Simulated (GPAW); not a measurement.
**CdHOF (model structure): what the settings do to the optical spectrum**

Settings are changed, step by step, from a base run on CdHOF (model structure). The structure is a model built here, which may or may not match a known phase. The cell given below was relaxed beforehand with the unnamed code.

Program: GPAW 26.7.0. Level of theory: DFT, RPBE, plane-wave PAW (GPAW data sets), scalar-relativistic, RPA, optical limit. Results are calculated unless marked as measured.

### Step 1. Set-up

The cell holds 4 atoms: 1 Cd, 1 F, 1 O and 1 H. Its edges and angles: a = 3.623 Å, b = 3.623 Å, c = 19.445 Å, α = 90.0°, β = 90.0°, γ = 60.0°. All Cl replaced by F in a single layer of CdHClO. Vacuum lies along c.

Coordinates:

```xyz
4
Lattice="3.6226 0.0000 0.0000 1.8113 3.1373 0.0000 0.0000 0.0000 19.4446" Properties=species:S:1:pos:R:3
Cd    3.6226    0.0000    9.2065
F     1.8113    1.0458    8.1858
O     3.6226    2.0915   10.2904
H     3.6226    2.0915   11.2588
```

### Step 2. Bands for the response

The response needs many more empty bands than the density does.

This step: DFT, RPBE, plane-wave PAW (GPAW data sets), scalar-relativistic, bands at fixed density (GPAW 26.7.0).

Input file nscf.py:

```python
from ase.dft.bandgap import bandgap
from gpaw import GPAW, FermiDirac

calc = GPAW('gs.gpw').fixed_density(kpts={'size': (18, 18, 1), 'gamma': True}, nbands=35, convergence={'bands': 29},
                                    occupations=FermiDirac(0.001), txt='nscf.txt')
print('gap (eV)', bandgap(calc, output=None)[0])
print('direct gap (eV)', bandgap(calc, direct=True, output=None)[0])
calc.write('full.gpw', mode='all')
```

On the command line:

```bash
$ OMP_NUM_THREADS=1 python nscf.py
```

Numbers of over 12 decimals in the logs are rounded to 6 here.

Output:

```text
Diagonalizing LCAO Hamiltonian
Converting LCAO to pw mode
convergence criteria:
- Maximum integral of absolute [eigenst]ate change: 4e-08 eV^2 / valence electron
maximum number of iterations: 150

SCF iterations
|iter     |      energy | eigst |  dens |
|iter:   1||             | +2.82 |       |
|iter:   2||             | +1.55 |       |
|iter:   3||             | +0.36 |       |
[...]
|iter:   8||             | -5.70 |       |
|iter:   9||             | -6.66 |       |
|iter:  10||             | -7.48c|       |
SCF steps: 10
  __  _  _
 | _ |_)|_||  |
 |__||  | ||/\| - 26.7.0

Versions:
  Python: 3.12.14
  ASE:    3.29.0
  Numpy:  2.5.5
  Scipy:  1.18.1
  Libxc:  7.0.0

Input parameters:
  mode=PW(ecut=500.0),
  convergence={'bands': 29},
  gpts=array([ 20,  20, 105]),
  kpts=MonkhorstPack(size=(18, 18, 1), gamma=True),
  maxiter=150,
  nbands=35,
  occupations=Occupations(name='fermi-dirac', width=0.001, fixmagmom=False),
  parallel={},
  xc=XC(name='RPBE')

--- standard output ---
gap (eV) 2.800577
direct gap (eV) 2.800577
```

Wall time 3.5 min (1 thread of Arm Neoverse V2, shared host); peak memory 0.64 GiB.

Numbers from this step:

| Property | Result |
| --- | --- |
| gap on the k-mesh | 2.801 eV |
| direct gap on the mesh | 2.801 eV |

### Step 3. Dielectric function, RPA

Local fields let the induced charge screen the field inside the cell, which as a rule lowers ε, most along directions where the density is uneven.

This step: DFT, RPBE, plane-wave PAW (GPAW data sets), scalar-relativistic, RPA, optical limit (GPAW 26.7.0).

Input file df.py:

```python
from gpaw.response.df import DielectricFunction

df = DielectricFunction('full.gpw', frequencies={'type': 'nonlinear', 'domega0': 0.03, 'omega2': 8},
                        ecut=80,
                        eta=0.05,
                        nbands=29,
                        truncation='2D',
                        txt='df.txt')
for direction in ['x', 'z']:
    df.get_polarizability(xc='RPA', direction=direction, filename=f'df_{direction}.csv')
```

On the command line:

```bash
$ OMP_NUM_THREADS=1 python df.py
```

Output:

```text
Using integrator: PointIntegrator
NonLinearFrequencyDescriptor(from 0.000 to 38.307 eV, 429 points)
Nonperiodic BCs:  [False False  True]
Using integrator: PointIntegrator
NonLinearFrequencyDescriptor(from 0.000 to 38.307 eV, 429 points)
Nonperiodic BCs:  [False False  True]

Calculating chi0 body with:
    Ground state adapter containing:
    Number of spins: 1
    Number of kpoints: 324
    Number of irreducible kpoints: 91
    Number of completely occupied states: 13
    Number of partially occupied states: 13

    Linear response parametrization:
    q_c: [0.0, 0.0, 0.0]
[...]
Calculating chi0 optical extensions with:
    Ground state adapter containing:
    Number of spins: 1
    Number of kpoints: 324
    Number of irreducible kpoints: 91
    Number of completely occupied states: 13
    Number of partially occupied states: 13

    Linear response parametrization:
    Number of frequency points: 429
    Planewave cutoff: 80.0
    Number of bands: 29
    Number of planewaves: 371
    Broadening (eta): 0.05
Integrating chi0 head and wings.

Symmetries of q_c:
    Direct symmetries (Uq -> q): 2
    Indirect symmetries (TUq -> q): 2
In total 4 allowed symmetries.

91 groups of equivalent kpoints. 71.913580% reduction.

Integral kind: spectral function wings
```

Elapsed: 79 s, on 1 thread; peak memory 3 GiB.

Read-outs, printed or worked out from the files:

| Quantity | Value |
| --- | --- |
| static polarisability along x | 0.6012 Å |

The absorbance of the free sheet, E ∥ x has structure finer than the step of the table below, so its rows give means over 0.2 eV, whole bins alone (the curve runs from 0 to 5.56 eV). Peaks (eV: height): 3.47: 0.927, 3.94: 1.03, 4.38: 2.31, 4.93: 2.91, 5.47: 2.43.

Sum at mesh points, not converged in k; values under the direct gap are tails of Lorentzian lines. The absorbance of the free sheet, E ∥ x by photon energy; means over each step:

```
photon energy (eV)  absorbance of the free sheet, E ∥ x (%)
               0.4                                   1.8e-4
               0.6                                   4.1e-4
               0.8                                   7.6e-4
               1.0                                  0.00124
               1.2                                  0.00189
               1.4                                  0.00277
               1.6                                  0.00398
               1.8                                  0.00572
               2.0                                  0.00833
               2.2                                   0.0127
               2.4                                   0.0216
               2.6                                   0.0521
               2.8                                    0.320
               3.0                                    0.594
               3.2                                    0.664
               3.4                                    0.669
               3.6                                    0.582
               3.8                                    0.645
               4.0                                    0.775
               4.2                                    0.889
               4.4                                     1.99
               4.6                                     1.85
               4.8                                     1.43
               5.0                                     2.21
               5.2                                     1.20
               5.4                                     1.94
```

### Step 4. Broadening, 0.3 eV

Only the lines' width or shape changes, not the transitions.

Input file df.py:

```python
from gpaw.response.df import DielectricFunction

df = DielectricFunction('full.gpw', frequencies={'type': 'nonlinear', 'domega0': 0.03, 'omega2': 8},
                        ecut=80,
                        eta=0.3,
                        nbands=29,
                        truncation='2D',
                        txt='df.txt')
for direction in ['x']:
    df.get_polarizability(xc='RPA', direction=direction, filename=f'df_{direction}.csv')
```

On the command line:

```bash
$ OMP_NUM_THREADS=1 python df.py
```

Output:

```text
Using integrator: PointIntegrator
NonLinearFrequencyDescriptor(from 0.000 to 38.307 eV, 429 points)
Nonperiodic BCs:  [False False  True]
Using integrator: PointIntegrator
NonLinearFrequencyDescriptor(from 0.000 to 38.307 eV, 429 points)
Nonperiodic BCs:  [False False  True]

Calculating chi0 body with:
    Ground state adapter containing:
    Number of spins: 1
    Number of kpoints: 324
    Number of irreducible kpoints: 91
    Number of completely occupied states: 13
    Number of partially occupied states: 13

    Linear response parametrization:
    q_c: [0.0, 0.0, 0.0]
[...]
Calculating chi0 optical extensions with:
    Ground state adapter containing:
    Number of spins: 1
    Number of kpoints: 324
    Number of irreducible kpoints: 91
    Number of completely occupied states: 13
    Number of partially occupied states: 13

    Linear response parametrization:
    Number of frequency points: 429
    Planewave cutoff: 80.0
    Number of bands: 29
    Number of planewaves: 371
    Broadening (eta): 0.3
Integrating chi0 head and wings.

Symmetries of q_c:
    Direct symmetries (Uq -> q): 2
    Indirect symmetries (TUq -> q): 2
In total 4 allowed symmetries.

91 groups of equivalent kpoints. 71.913580% reduction.

Integral kind: spectral function wings
```

It took 61 s on 1 thread; peak memory 3 GiB.

Numbers from this step:

```
static polarisability along x : 0.5997 Å
```

The absorbance of the free sheet has structure finer than the step of the table below, so its rows give means over 0.2 eV, whole bins alone (the curve runs from 0 to 5.56 eV). Peaks (eV: height): base run 3.47: 0.927, 3.94: 1.03, 4.38: 2.31, 4.93: 2.91, 5.47: 2.43.

The runs together. Absorbance of the free sheet against photon energy; means over each step:

| photon energy (eV) | base run (%) | broadening, 0.3 eV (%) |
| --- | --- | --- |
| 0.2 | 4.8e-5 | 2.8e-4 |
| 0.4 | 1.8e-4 | 0.00108 |
| 0.6 | 4.1e-4 | 0.00246 |
| 0.8 | 7.6e-4 | 0.00449 |
| 1.0 | 0.00124 | 0.00732 |
| 1.2 | 0.00189 | 0.0112 |
| 1.4 | 0.00277 | 0.0163 |
| 1.6 | 0.00398 | 0.0233 |
| 1.8 | 0.00572 | 0.0332 |
| 2.0 | 0.00833 | 0.0476 |
| 2.2 | 0.0127 | 0.0704 |
| 2.4 | 0.0216 | 0.109 |
| 2.6 | 0.0521 | 0.184 |
| 2.8 | 0.320 | 0.312 |
| 3.0 | 0.594 | 0.448 |
| 3.2 | 0.664 | 0.540 |
| 3.4 | 0.669 | 0.604 |
| 3.6 | 0.582 | 0.658 |
| 3.8 | 0.645 | 0.740 |
| 4.0 | 0.775 | 0.873 |
| 4.2 | 0.889 | 1.09 |
| 4.4 | 1.99 | 1.36 |
| 4.6 | 1.85 | 1.50 |
| 4.8 | 1.43 | 1.57 |
| 5.0 | 2.21 | 1.63 |
| 5.2 | 1.20 | 1.59 |
| 5.4 | 1.94 | 1.65 |

The static polarisability goes from 0.601 to 0.600 Å, at about the same cost with the bands' step included (this step alone took 61 s, against 79 s). The two runs hold different numbers of directions, so their times don't compare closely.

### Step 5. Scissors of 1 eV

The gap is opened by hand; the transitions move up and the static response falls.

Edit df.py of step 4 so:

```diff
@@ -4,5 +4,6 @@
                         ecut=80,
-                        eta=0.3,
+                        eta=0.05,
                         nbands=29,
                         truncation='2D',
+                        eshift=1,
                         txt='df.txt')
```

On the command line:

```bash
$ OMP_NUM_THREADS=1 python df.py
```

Output:

```text
Using integrator: PointIntegrator
NonLinearFrequencyDescriptor(from 0.000 to 38.307 eV, 429 points)
Nonperiodic BCs:  [False False  True]
Using integrator: PointIntegrator
NonLinearFrequencyDescriptor(from 0.000 to 38.307 eV, 429 points)
Nonperiodic BCs:  [False False  True]

Calculating chi0 body with:
    Ground state adapter containing:
    Number of spins: 1
    Number of kpoints: 324
    Number of irreducible kpoints: 91
    Number of completely occupied states: 13
    Number of partially occupied states: 13

    Linear response parametrization:
    q_c: [0.0, 0.0, 0.0]
[...]
Calculating chi0 optical extensions with:
    Ground state adapter containing:
    Number of spins: 1
    Number of kpoints: 324
    Number of irreducible kpoints: 91
    Number of completely occupied states: 13
    Number of partially occupied states: 13

    Linear response parametrization:
    Number of frequency points: 429
    Planewave cutoff: 80.0
    Number of bands: 29
    Number of planewaves: 371
    Broadening (eta): 0.05
Integrating chi0 head and wings.

Symmetries of q_c:
    Direct symmetries (Uq -> q): 2
    Indirect symmetries (TUq -> q): 2
In total 4 allowed symmetries.

91 groups of equivalent kpoints. 71.913580% reduction.

Integral kind: spectral function wings
```

Wall time 61 s (1 thread); peak memory 3 GiB.

This step gave:

* static polarisability along x: 0.5254 Å

The absorbance of the free sheet has structure finer than the step of the table below, so its rows give means over 0.2 eV, whole bins alone (the curve runs from 0 to 5.56 eV). Peaks (eV: height): base run 3.47: 0.927, 3.94: 1.03, 4.38: 2.31, 4.93: 2.91, 5.47: 2.43; scissors of 1 eV 4.20: 0.994, 4.47: 1.16, 4.93: 1.29, 5.37: 2.83.

The runs together. Table of absorbance of the free sheet by photon energy; means over each step:

| photon energy (eV) | base run (%) | scissors of 1 eV (%) |
| --- | --- | --- |
| 0.4 | 1.8e-4 | 1.0e-4 |
| 0.6 | 4.1e-4 | 2.3e-4 |
| 0.8 | 7.6e-4 | 4.1e-4 |
| 1.0 | 0.00124 | 6.6e-4 |
| 1.2 | 0.00189 | 9.7e-4 |
| 1.4 | 0.00277 | 0.00137 |
| 1.6 | 0.00398 | 0.00187 |
| 1.8 | 0.00572 | 0.00250 |
| 2.0 | 0.00833 | 0.00328 |
| 2.2 | 0.0127 | 0.00429 |
| 2.4 | 0.0216 | 0.00558 |
| 2.6 | 0.0521 | 0.00731 |
| 2.8 | 0.320 | 0.00974 |
| 3.0 | 0.594 | 0.0134 |
| 3.2 | 0.664 | 0.0194 |
| 3.4 | 0.669 | 0.0316 |
| 3.6 | 0.582 | 0.0747 |
| 3.8 | 0.645 | 0.438 |
| 4.0 | 0.775 | 0.793 |
| 4.2 | 0.889 | 0.870 |
| 4.4 | 1.99 | 0.862 |
| 4.6 | 1.85 | 0.751 |
| 4.8 | 1.43 | 0.820 |
| 5.0 | 2.21 | 0.970 |
| 5.2 | 1.20 | 1.12 |
| 5.4 | 1.94 | 2.41 |

The static polarisability goes from 0.601 to 0.525 Å, at about the same cost with the bands' step included (this step alone took 61 s, against 79 s). The two runs hold different numbers of directions, so their times don't compare closely.

### Step 6. Local-field cutoff, 130 eV

The size of the dielectric matrix is changed.

Input file df.py:

```python
from gpaw.response.df import DielectricFunction

df = DielectricFunction('full.gpw', frequencies={'type': 'nonlinear', 'domega0': 0.03, 'omega2': 8},
                        ecut=130,
                        eta=0.05,
                        nbands=29,
                        truncation='2D',
                        txt='df.txt')
for direction in ['z']:
    df.get_polarizability(xc='RPA', direction=direction, filename=f'df_{direction}.csv')
```

On the command line:

```bash
$ OMP_NUM_THREADS=1 python df.py
```

Output:

```text
Using integrator: PointIntegrator
NonLinearFrequencyDescriptor(from 0.000 to 38.307 eV, 429 points)
Nonperiodic BCs:  [False False  True]
Using integrator: PointIntegrator
NonLinearFrequencyDescriptor(from 0.000 to 38.307 eV, 429 points)
Nonperiodic BCs:  [False False  True]

Calculating chi0 body with:
    Ground state adapter containing:
    Number of spins: 1
    Number of kpoints: 324
    Number of irreducible kpoints: 91
    Number of completely occupied states: 13
    Number of partially occupied states: 13

    Linear response parametrization:
    q_c: [0.0, 0.0, 0.0]
[...]
Calculating chi0 optical extensions with:
    Ground state adapter containing:
    Number of spins: 1
    Number of kpoints: 324
    Number of irreducible kpoints: 91
    Number of completely occupied states: 13
    Number of partially occupied states: 13

    Linear response parametrization:
    Number of frequency points: 429
    Planewave cutoff: 130.0
    Number of bands: 29
    Number of planewaves: 751
    Broadening (eta): 0.05
Integrating chi0 head and wings.

Symmetries of q_c:
    Direct symmetries (Uq -> q): 2
    Indirect symmetries (TUq -> q): 2
In total 4 allowed symmetries.

91 groups of equivalent kpoints. 71.913580% reduction.

Integral kind: spectral function wings
```

Run time: 3.8 min. Hardware: 1 thread; peak memory 11 GiB.

[end of part 1 of 2]

[Machine, clock and banner lines and Python warnings are left out of the logs.]

[Logs are printed without paths, hosts, clocks, repeated set-up lines and the standing remarks that a program may print on its own settings, such as how far it seeks lower states.]

[Hosts, paths, dates, database ids (printed as entryN), source tags and the programs' standing remarks are cut or masked in the printed files.]
